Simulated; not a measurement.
**KCdCO3F (P-6m2): G0W0 against the exchange fraction of its start**

Aim: G0W0 for KCdCO3F (P-6m2) as the exact-exchange fraction of the start is raised.

Program: an electronic-structure code. Level of theory: G0W0 on a series of starts, plane waves, PAW. Results are calculated unless marked as measured.

## Step 1: The starting structure

It takes space group P-6m2 (No. 187, hexagonal). The conventional cell has a = 5.132 Å, b = 5.132 Å, c = 4.432 Å, α = 90.00°, β = 90.00°, γ = 120.00°. K has 6 O at 2.78 Å and 3 F at 2.96 Å nearest. Nearest to Cd lie 2 F at 2.22 Å and 6 O at 2.57 Å. Nearest to C lie 3 O at 1.29 Å. Nearest to O lie 1 C at 1.29 Å and 2 Cd at 2.57 Å and 2 K at 2.78 Å. Nearest to F lie 2 Cd at 2.22 Å and 3 K at 2.96 Å. Farther neighbours and most contacts between anions are not listed.

Geometry: measured cell, ions relaxed with PBE. The runs that relaxed it are not among those shown.

## Step 2: Start PBE

G0W0 replaces the xc potential by the self-energy, built once from these orbitals. Only a window of levels is corrected, while the sums run over the empty bands that the input names. This step takes PAW set soft_1 files.

This step: G0W0 on PBE, plane waves, PAW; PAW set soft_1.

input.yaml reads:

```yaml
crystal:
  lattice:
    - [5.1324, 0.0, 0.0]
    - [-2.5662, 4.4447887824, 0.0]
    - [0.0, 0.0, 4.4324]
  atoms:
    - { symbol: K, position: [0.0, 0.0, 0.0] }
    - { symbol: Cd, position: [0.6666666667, 0.3333333333, 0.5] }
    - { symbol: C, position: [0.3333333333, 0.6666666667, 0.5] }
    - { symbol: O, position: [0.1878970915, 0.3757941831, 0.5] }
    - { symbol: O, position: [0.1878970915, 0.8121029085, 0.5] }
    - { symbol: O, position: [0.6242058169, 0.8121029085, 0.5] }
    - { symbol: F, position: [0.6666666667, 0.3333333333, 0.0] }
kpoints:
  mp_grid: { grid: [6, 6, 6] }
hamiltonian:
  xc: pbe
  pseudopotentials: { kind: paw, paw: { folder: soft_1 } }
scf:
  occupations: { method: fixed }
gw:
  n_empty_bands: 421
  ecut_chi: 150.0
  qp_bands: [v2, c2]
  qp_kpoints: band_edges
  screening: { model: contour_deformation }
```

On the command line:

```bash
dft run input.yaml --threads 2 --pin off --max-ram 92160MiB --backend cuda --events-out ev --progress --plain --runs-dir out --devices 1 --max-vram 13GiB
```

Numbers of over 12 decimals in the logs are rounded to 6 here.

What it wrote:

```text
GPUs: using 1 of 1 available (devices: 1).
Engine: dft, x86_64-unknown-linux-gnu
Pseudopotentials: kind: paw
Pseudopotential: K, paw, valence charge 9, recommended cutoff 420 eV (normal), soft_1/K.paw
Pseudopotential: Cd, paw, valence charge 20, recommended cutoff 420 eV (normal), soft_1/Cd.paw
Pseudopotential: C, paw, valence charge 4, recommended cutoff 420 eV (normal), soft_1/C.paw
Pseudopotential: O, paw, valence charge 6, recommended cutoff 420 eV (normal), soft_1/O.paw
Pseudopotential: F, paw, valence charge 7, recommended cutoff 420 eV (normal), soft_1/F.paw
Functional definition: PBE
  parameter kappa = 0.804
  parameter beta = 0.066725
  exchange = pbe_x(kappa = kappa, mu = beta*pi^2/3)
  correlation = pbe_c(beta = beta)
device memory: the entry about to start is reckoned to put 1.4 GiB on a device that reports 53.6 GiB free (of which the cap on the GPU budget leaves the run 13.0 GiB)
GPU FFT provider: cuFFT
GPU libraries: cuBLAS 13.8.2, cuFFT 12.4.0, cuSOLVER 12.3.4
Crystal: 7 atoms, lattice volume = 101.114 Å³
Basis set: ecut = 420 eV, 1977 PW (Γ)
Bands: 36, of which v1, the nominal top of the filled ones, is band 29 counted from 1 (28 counted from 0)
Symmetry: 12 space group operations
Space group: P-6m2 (ITA 187), of the structure as read, at distance tolerance 4.7e-5 Å
k-points: 28 of 216 (time reversal used)
Non-local potential: K, projectors of the file, l = 0: 3, l = 1: 2, l = 2: 2
Non-local potential: Cd, projectors of the file, l = 0: 3, l = 1: 2, l = 2: 2, l = 3: 1
Non-local potential: C, projectors of the file, l = 0: 2, l = 1: 2, l = 2: 1
Non-local potential: O, projectors of the file, l = 0: 2, l = 1: 2, l = 2: 1
Non-local potential: F, projectors of the file, l = 0: 2, l = 1: 2, l = 2: 1
PAW form: soft (Blöchl's): semilocal exchange-correlation on the pseudo side does not see the compensation charge
PAW one-centre angular grid: K, 110 points (default); XC on 64 Gauss nodes
PAW one-centre angular grid: Cd, 590 points (default); XC on 64 Gauss nodes
PAW one-centre angular grid: C, 110 points (default); XC on 64 Gauss nodes
PAW one-centre angular grid: O, 110 points (default); XC on 64 Gauss nodes
PAW one-centre angular grid: F, 110 points (default); XC on 64 Gauss nodes
Initial density: superposition of atomic densities (chi_scale 0.1, normalization cell, long waves kept (reshape's long-wave potential 0.01 eV rms))
Initial wavefunctions: pseudopotential atomic-orbital guess
GPU buffer pool allocated for 38880 grid points (all kernels)
GPU transforms: local potential and band sums: pruned to the plane-wave sphere, on 36×36×30
Functional: x = pbe(κ = 0.804, μ = 0.219515), c = pbe(β = 0.066725)
SCF iter   1: F=—  HF=-12562.628862 eV  |F-HF|=—  |Δ(HF+E_count)|=         —  Δρ=1.64e-1  dr2=2.55e1  ethr=3.10e-3  ⟨swp⟩=4.1  Hψ=3504  notcnv=0  defer=114
preconditioner: auto → Resta (q_TF=auto, 2.487 Å⁻¹)  ε∞=3.7  [insulator: Δε(μ)=0.637 eV  Ē_g=15.600 eV  n_scr=26 (ndim 8)  ℏωp=25.6 eV  f_vac=0.079  ε∞_Penn≈3.7]
SCF iter   2: F=—  HF=-12557.071763 eV  |F-HF|=—  |Δ(HF+E_count)|=    5.56e0  Δρ=8.03e-2  dr2=4.08e0  ethr=3.10e-3  ⟨swp⟩=4.0  Hψ=2621  notcnv=0  defer=117
SCF iter   3: F=—  HF=-12556.120511 eV  |F-HF|=—  |Δ(HF+E_count)|=   9.51e-1  Δρ=2.43e-2  dr2=6.93e-1  ethr=3.10e-3  ⟨swp⟩=2.2  Hψ=2023  notcnv=0  defer=93
SCF iter   4: F=—  HF=-12555.935177 eV  |F-HF|=—  |Δ(HF+E_count)|=   1.85e-1  Δρ=7.42e-3  dr2=9.44e-2  ethr=1.19e-3  ⟨swp⟩=2.0  Hψ=1864  notcnv=0  defer=139
SCF iter   5: F=—  HF=-12555.919315 eV  |F-HF|=—  |Δ(HF+E_count)|=   1.59e-2  Δρ=2.32e-3  dr2=8.61e-3  ethr=1.63e-4  ⟨swp⟩=2.1  Hψ=1563  notcnv=0  defer=140
SCF iter   6: F=—  HF=-12555.922882 eV  |F-HF|=—  |Δ(HF+E_count)|=   3.57e-3  Δρ=1.60e-3  dr2=2.05e-3  ethr=1.49e-5  ⟨swp⟩=2.8  Hψ=1923  notcnv=0  defer=140
[...]
SCF iter  11: F=-12555.923253 eV  HF=-12555.923253 eV  |F-HF|=2.65e-9  |Δ(HF+E_count)|=   3.91e-8  Δρ=3.67e-6  dr2=1.11e-8  ethr=1.72e-10  ⟨swp⟩=11.6  Hψ=4825  notcnv=0
SCF 1 converged in 11 iterations: F = -12555.923253 eV  dr2 = 1.11e-8
[...]
device memory: the entry about to start is reckoned to put 1.4 GiB (of the 1.5 GiB reckoned in all, the device holds 0.1 GiB already) on a device that reports 54.4 GiB free (of which the cap on the GPU budget leaves the run 12.9 GiB)
NSCF: frozen V_eff on 28 k-points, pencils in batches of 32, up to order 144
[...]
device memory: the entry about to start is reckoned to put 4.4 GiB on a device that reports 54.6 GiB free (of which the cap on the GPU budget leaves the run 13.0 GiB)
NSCF: frozen V_eff on 28 k-points
G₀W₀ screening: q 1/28
[... further progress lines ...]
SCF converged after 11 iterations
Free energy (F): -12555.923253 eV
Harris-Foulkes:  -12555.923253 eV  (|F-HF|=2.65e-9)
Internal energy: -12555.923253 eV  (E = F + TS)
E sigma→0 (E₀):  -12555.923253 eV
Fermi energy:    4.969568 eV
--- Per-component energies (eV) ---
  E_band       = -715.240743
  E_kinetic    = 1487.825629
  E_local      = -6573.573989  (includes V_loc(G=0)·N_el)
  E_nonlocal   = 404.219877
  E_hartree    = 2779.029636
  E_xc         = -629.109762
  E_vxc        = -789.785609  (∫ρ·V_xc dr)
  E_paw        = -5677.484195  (= ΣΔE_a)
  E_vpaw       = -801.990092  (= ΣTr[D̂ρ^β])
  E_aug_tail   = 0.003326  (compensation charges beyond the density's cutoff)
  E_ewald      = -4346.833774
  E_smearing   = -0.000000  (= −TS)
  E_closure    = -0.000000  (closes the sum)
  Σ components = -12555.923253   (vs F -12555.923253, Δ=0.00e0)
--- Band table (eV; the first three rows and the last of 28) ---
  k-point 0: bands = [... 25 lower, 3.2311, 3.5447, 3.5447, 4.9646, 6.8032, 10.8451, 11.3061, 13.8581, ... 3 higher]
  k-point 1: bands = [... 25 lower, 3.2036, 3.5613, 3.5613, 4.9657, 7.2197, 10.7089, 11.5014, 13.9305, ... 3 higher]
  k-point 2: bands = [... 25 lower, 3.1325, 3.5938, 3.5938, 4.9681, 8.2606, 10.4141, 11.6100, 14.0680, ... 3 higher]
  k-point 27: bands = [... 25 lower, 3.3977, 3.5725, 3.6552, 4.5261, 10.7431, 11.0632, 11.9604, 12.6008, ... 3 higher]
--- G₀W₀: contour deformation, 7 samples at zero and on the imaginary axis and 3 off it, 216 q-points, 421 empty bands' worth ---
  eigenvalues of the whole cell's RPA ε∞ on this k-mesh (on a slab, of 1 + 4πα/V) = 2.3371, 2.8781, 2.8781; static W/v taken at q = 0 is 0.372939
  bands read: the sum over 450 bands ends inside a degenerate multiplet in 3 slots, whose members it reads at an even weight; the widest, k=0: bands 450 to 451 (counted from 1) at 1/2 each
  gw.qp_kpoints: band_edges: 28 of 28 stored k-points solved, in 1 pass; an edge of the gap read off the rows below is read off those points alone
    ik  band        ε_KS         Σx   Σc(E_QP)       V_xc       Z   E_QP_lin       E_QP  E_QP is
     0    28      3.5447   -25.2188     4.2647   -19.6666  0.7508     2.2231     2.2572  root
     0    29      4.9646   -27.0646     4.5577   -21.3158  0.7524     3.7470     3.7736  root
     0    30      6.8032    -8.7475    -3.7418   -13.3310  0.8435     7.6506     7.6449  root
     0    31     10.8451   -11.2785    -4.3508   -17.3215  0.7859    12.5845    12.5373  root
     1    28      3.5613   -25.2700     4.2600   -19.7213  0.7513     2.2386     2.2726  root
     1    29      4.9657   -27.0679     4.5576   -21.3197  0.7524     3.7486     3.7752  root
     1    30      7.2197    -9.3903    -3.6895   -13.9724  0.8388     8.1191     8.1123  root
     1    31     10.7089   -10.9280    -4.2949   -16.8720  0.7907    12.4003    12.3580  root
     2    28      3.5938   -25.3626     4.2511   -19.8191  0.7522     2.2678     2.3014  root
     2    29      4.9681   -27.0741     4.5575   -21.3267  0.7525     3.7517     3.7782  root
     2    30      8.2606   -10.9912    -3.6413   -15.6653  0.8266     9.3043     9.2934  root
     2    31     10.4141   -10.1561    -4.2070   -15.9032  0.8003    11.9871    11.9542  root
     3    28      3.6097   -25.4051     4.2470   -19.8633  0.7526     2.2814     2.3149  root
     3    29      4.9696   -27.0769     4.5575   -21.3294  0.7525     3.7531     3.7796  root
[...]
26    31     10.9789   -11.4185    -4.2028   -17.3200  0.7853    12.7264    12.6776  root
    27    28      3.6552   -31.3731     4.7883   -25.2978  0.7627     2.3325     2.3682  root
    27    29      4.5261   -26.8518     4.4911   -21.1014  0.7530     3.2334     3.2669  root
    27    30     10.7431   -13.0234    -4.2240   -18.6644  0.7833    12.2017    12.1601  root
    27    31     11.0632   -11.9060    -4.2916   -17.9440  0.7792    12.8645    12.8096  root
```

Wall time 2 min (1 × NVIDIA H100 80GB HBM3 (shared by 6 runs) with 2 threads of AMD EPYC 7R13 (Zen 3), shared host); peak memory 2.7 GiB.

This step gave:

- bands summed: 450
- RPA ε∞ on this mesh (eigenvalues): 2.337, 2.878, 2.878
- plane waves in the screening matrix: 405
- q-points in the mesh: 216
- G0W0 gap on the mesh: 3.865 eV
- k of the valence top: 0, 0, -0.5
- k of the conduction bottom: 0, 0, 0
- starting gap on the mesh: 1.834 eV
- Z at the valence top: 0.7525
- Z at the conduction bottom: 0.8435
- least direct G0W0 gap on the computed points: 3.871 eV

The gap on the mesh goes from 1.83 eV to 3.87 eV, a correction of +2.03 eV. Between the two edge states, bare exchange in place of the xc potential would open the gap by 10.33 eV, and correlation takes back 8.30 eV.

## Step 3: Start PBE with 5 % screened exact exchange

The share of exact exchange in the start is moved, to follow start and result together. These starts are built on PBE, whatever the semilocal base run was.

This step: G0W0 on PBE with a share 0.05 of screened exact exchange (omega 0.2078 1/A), plane waves, PAW; PAW set soft_1.

Edit input.yaml of step 2 so:

```diff
@@ -16,3 +16,6 @@
 hamiltonian:
-  xc: pbe
+  xc:
+    exchange: pbe
+    correlation: pbe
+    exx: { coeff: 0.05, omega: 0.2078 }
   pseudopotentials: { kind: paw, paw: { folder: soft_1 } }
```

What it wrote:

```text
GPUs: using 1 of 1 available (devices: 1).
[...]
davidson cushion auto → on  (no smearing: the cushion is to keep the highest requested band from converging to the state above it; pin scf.eigensolver.cushion to override)
[...]
GPU FFT provider: cuFFT
GPU libraries: cuBLAS 13.8.2, cuFFT 12.4.0, cuSOLVER 12.3.4
Crystal: 7 atoms, lattice volume = 101.114 Å³
Basis set: ecut = 420 eV, 1977 PW (Γ)
Bands: 36, of which v1, the nominal top of the filled ones, is band 29 counted from 1 (28 counted from 0)
Symmetry: 12 space group operations
[...]
k-points: 28 of 216 (time reversal used)
[...]
GPU buffer pool allocated for 38880 grid points (all kernels)
[...]
SCF iter   1: F=—  HF=-12562.560952 eV  |F-HF|=—  |Δ(HF+E_count)|=         —  Δρ=1.64e-1  dr2=2.54e1  ethr=1.00e-1  ⟨swp⟩=7.2  Hψ=3593  notcnv=0
[...]
0    28      3.3090   -25.2241     4.1243   -19.9107  0.7619     2.0951     2.1199  root
     0    29      4.7227   -27.0755     4.4263   -21.5642  0.7632     3.6187     3.6377  root
     0    30      6.9052    -8.6045    -3.7106   -13.1425  0.8507     7.7375     7.7326  root
     0    31     10.9988   -11.1513    -4.2563   -17.0517  0.7963    12.6802    12.6429  root
     1    28      3.3256   -25.2728     4.1195   -19.9633  0.7623     2.1109     2.1357  root
     1    29      4.7238   -27.0788     4.4262   -21.5680  0.7632     3.6203     3.6393  root
     1    30      7.3223    -9.2081    -3.6647   -13.7511  0.8464     8.2064     8.2005  root
     1    31     10.8581   -10.7981    -4.2040   -16.6023  0.8007    12.4916    12.4583  root
[...]
27    28      3.3942   -31.3171     4.6431   -25.5014  0.7733     2.1982     2.2217  root
    27    29      4.2802   -26.8781     4.3591   -21.3638  0.7641     3.1012     3.1249  root
    27    30     10.8996   -12.8348    -4.1486   -18.3718  0.7953    12.3224    12.2879  root
    27    31     11.2209   -11.7814    -4.1818   -17.6621  0.7901    12.9629    12.9198  root
[key lines of the parts left out:]
Free energy (F): -12556.645067 eV
Fermi energy:    4.727643 eV
```

Wall time 2.6 min (1 × NVIDIA H100 80GB HBM3 (shared by 6 runs) with 2 threads); peak memory 3.4 GiB.

This step gave:

- bands summed: 450
- RPA ε∞ on this mesh (eigenvalues): 2.265, 2.756, 2.756
- plane waves in the screening matrix: 405
- q-points in the mesh: 216
- G0W0 gap on the mesh: 4.089 eV
- k of the valence top: 0, 0, -0.5
- k of the conduction bottom: 0, 0, 0
- starting gap on the mesh: 2.178 eV
- Z at the valence top: 0.7632
- Z at the conduction bottom: 0.8507
- least direct G0W0 gap on the computed points: 4.095 eV

Against the run with 6×6×6 mesh, 421 empty bands, screening to 150 eV, PAW set soft_1 files on PBE, the gap moves by +0.22 eV, while the start moved by +0.34 eV.

## Step 4: Start PBE with 15 % screened exact exchange

This step: G0W0 on PBE with a share 0.15 of screened exact exchange (omega 0.2078 1/A), plane waves, PAW; PAW set soft_1.

Edit input.yaml of step 3 so:

```diff
@@ -19,3 +19,3 @@
     correlation: pbe
-    exx: { coeff: 0.05, omega: 0.2078 }
+    exx: { coeff: 0.15, omega: 0.2078 }
   pseudopotentials: { kind: paw, paw: { folder: soft_1 } }
```

What it wrote:

```text
GPUs: using 1 of 1 available (devices: 1).
[...]
GPU FFT provider: cuFFT
GPU libraries: cuBLAS 13.8.2, cuFFT 12.4.0, cuSOLVER 12.3.4
Crystal: 7 atoms, lattice volume = 101.114 Å³
Basis set: ecut = 420 eV, 1977 PW (Γ)
Bands: 36, of which v1, the nominal top of the filled ones, is band 29 counted from 1 (28 counted from 0)
Symmetry: 12 space group operations
[...]
k-points: 28 of 216 (time reversal used)
[...]
1    30      7.5403    -8.8642    -3.6043   -13.2993  0.8600     8.3754     8.3711  root
     1    31     11.1590   -10.5467    -4.0390   -16.0668  0.8188    12.6617    12.6401  root
[...]
27    28      2.8606   -28.2338     4.1043   -23.1929  0.7876     1.9129     1.9240  root
    27    29      3.7771   -26.9294     4.1181   -21.9015  0.7838     2.8563     2.8674  root
    27    30     11.2172   -12.4665    -4.0075   -17.7792  0.8159    12.5449    12.5223  root
    27    31     11.5363   -11.5290    -3.9818   -17.0887  0.8089    13.1405    13.1142  root
[key lines of the parts left out:]
Free energy (F): -12558.143351 eV
Fermi energy:    4.232191 eV
```

The job ended after 2.9 min (1 × NVIDIA H100 80GB HBM3 (shared by 6 runs) with 2 threads; peak memory 3.4 GiB).

This step gave:

| Item | Value |
| --- | --- |
| bands summed | 450 |
| RPA ε∞ on this mesh (eigenvalues) | 2.142, 2.554, 2.554 |
| plane waves in the screening matrix | 405 |
| G0W0 gap on the mesh | 4.510 eV |
| k of the valence top | 0, 0, -0.5 |
| k of the conduction bottom | 0, 0, 0 |
| starting gap on the mesh | 2.890 eV |
| least direct G0W0 gap on the computed points | 4.516 eV |

Against the run with 6×6×6 mesh, 421 empty bands, screening to 150 eV, PAW set soft_1 files on PBE with 5 % screened exact exchange, the gap moves by +0.42 eV, while the start moved by +0.71 eV.

## Step 5: Start PBE with 20 % screened exact exchange

This step: G0W0 on PBE with a share 0.2 of screened exact exchange (omega 0.2078 1/A), plane waves, PAW; PAW set soft_1.

Edit input.yaml of step 4 so:

```diff
@@ -19,3 +19,3 @@
     correlation: pbe
-    exx: { coeff: 0.15, omega: 0.2078 }
+    exx: { coeff: 0.2, omega: 0.2078 }
   pseudopotentials: { kind: paw, paw: { folder: soft_1 } }
```

What it wrote:

```text
GPUs: using 1 of 1 available (devices: 1).
[...]
GPU FFT provider: cuFFT
GPU libraries: cuBLAS 13.8.2, cuFFT 12.4.0, cuSOLVER 12.3.4
Crystal: 7 atoms, lattice volume = 101.114 Å³
Basis set: ecut = 420 eV, 1977 PW (Γ)
Bands: 36, of which v1, the nominal top of the filled ones, is band 29 counted from 1 (28 counted from 0)
Symmetry: 12 space group operations
[...]
k-points: 28 of 216 (time reversal used)
[...]
1    30      7.6550    -8.7012    -3.5700   -13.0696  0.8661     8.4570     8.4534  root
     1    31     11.3106   -10.4254    -3.9632   -15.8014  0.8266    12.7405    12.7234  root
[...]
27    28      2.6180   -25.2674     3.7129   -20.7140  0.7920     1.7693     1.7775  root
    27    29      3.5203   -26.9543     4.0071   -22.1765  0.7926     2.7425     2.7495  root
    27    30     11.3782   -12.2871    -3.9412   -17.4804  0.8250    12.6483    12.6303  root
    27    31     11.6939   -11.4002    -3.8891   -16.7964  0.8177    13.2223    13.2009  root
[key lines of the parts left out:]
Free energy (F): -12558.918824 eV
Fermi energy:    3.978889 eV
```

Wall time 3 min (1 × NVIDIA H100 80GB HBM3 (shared by 6 runs) with 2 threads); peak memory 3.4 GiB.

This step gave:

- bands summed: 450
- RPA ε∞ on this mesh (eigenvalues): 2.089, 2.469, 2.469
- plane waves in the screening matrix: 405
- G0W0 gap on the mesh: 4.708 eV
- k of the valence top: 0, 0, -0.5
- k of the conduction bottom: 0, 0, 0
- starting gap on the mesh: 3.258 eV
- least direct G0W0 gap on the computed points: 4.715 eV

Against the run with 6×6×6 mesh, 421 empty bands, screening to 150 eV, PAW set soft_1 files on PBE with 15 % screened exact exchange, the gap moves by +0.20 eV, while the start moved by +0.37 eV.

(Continued in part 2 of 2.)

[Paths, hosts, dates, memory and timing lines, banners, echoed tables and standing remarks are left out of the program output.]

[Logs are printed without paths, hosts, clocks, repeated set-up lines and the standing remarks that a program may print on its own settings, such as how far it seeks lower states.]

[Runs of the session that timed out or met a known fault of the program may be left out.]

[Cells called generated may have been cut or substituted from an entry of the Crystallography Open Database or the Materials Project.]

[Hosts, paths, dates, database ids (printed as entryN), source tags and the programs' standing remarks are cut or masked in the printed files.]
